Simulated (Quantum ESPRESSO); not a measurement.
Records of electronic-structure calculations.

```
! title: Monolayer T-MgBr2: surface electronic structure
! method: DFT, PBEsol, plane waves, ultrasoft GBRV pseudopotentials, scalar-relativistic
! program: Quantum ESPRESSO 7.5
! settings of one run: cutoff 544.2 eV, 12×12×1 k-mesh, fd occupations, smearing width 0.02 eV, gbrv-pbesol-1.5, 20 bands, photon energies (21.2, 60, 1486.7, 9251.7) eV, gaussian fwhm 0.3 eV, lorentzian fwhm at zero 0.1 eV, lorentzian slope 0.05 eV per eV, sample temperature 300 K, light linear, analyser angle 10 deg from the beam (unpolarised) or the polarisation (linear), emission gaussian fwhm 0.2 eV, DOS method Gaussian
! notes: The affinity uses the Kohn–Sham gap, which is too small, so the true affinity is lower and the true ionisation potential usually higher.
! ionisation potential: 7.29 eV
! electron affinity (Kohn–Sham): 2.42 eV
CELL_PARAMETERS angstrom
3.78117 0.00000 0.00000
-1.89059 3.27459 0.00000
0.00000 0.00000 18.13000
ATOMIC_POSITIONS crystal
Br 0.33333 0.66667 0.58324
Mg 0.00000 0.00000 0.50000
Br 0.66667 0.33333 0.41676
```

Measured cost of this study's runs, whether or not they are used above (MgBr2, 3 atoms, cutoff 544.2 eV), on shared hosts:

| program | run | level | k-mesh | hardware | runs | wall time |
| --- | --- | --- | --- | --- | --- | --- |
| Quantum ESPRESSO's pw.x | SCF | PBEsol | 6×6×4 | 8 MPI ranks of Arm Neoverse V2 | 1 | 4.1 s |
| Quantum ESPRESSO's pw.x | cell relaxation | PBEsol+D3(BJ) | 6×6×1 | 8 MPI ranks of Arm Neoverse V2 | 1 | 49 s |
| Quantum ESPRESSO's pw.x | SCF | PBEsol | 12×12×1 | 8 MPI ranks of Arm Neoverse V2 | 2 | 16 to 17 s each |
| Quantum ESPRESSO's pp.x and average.x | post-processing | PBEsol | 12×12×1 | 1 thread of Arm Neoverse V2 | 1 | 1.9 s |
| Quantum ESPRESSO's projwfc.x | projections | PBEsol | 12×12×1 | 8 MPI ranks of Arm Neoverse V2 | 1 | 0.9 s |
| Quantum ESPRESSO's pw.x | bands at fixed density | PBEsol | – | 8 MPI ranks of Arm Neoverse V2 | 2 | 26 to 68 s each |

Each time is that of one step. Some steps read the files of earlier runs, which need not all be listed here.

[Logs are printed without paths, hosts, clocks, repeated set-up lines and the standing remarks that a program may print on its own settings, such as how far it seeks lower states.]

[Hosts, paths, dates, database ids (printed as entryN), source tags and the programs' standing remarks are cut or masked in the printed files.]

[Maps of the electrostatic potential energy from the unnamed code leave out the sawtooth potential of an applied field or a dipole correction, so their vacuum need not be flat; work functions include it.]
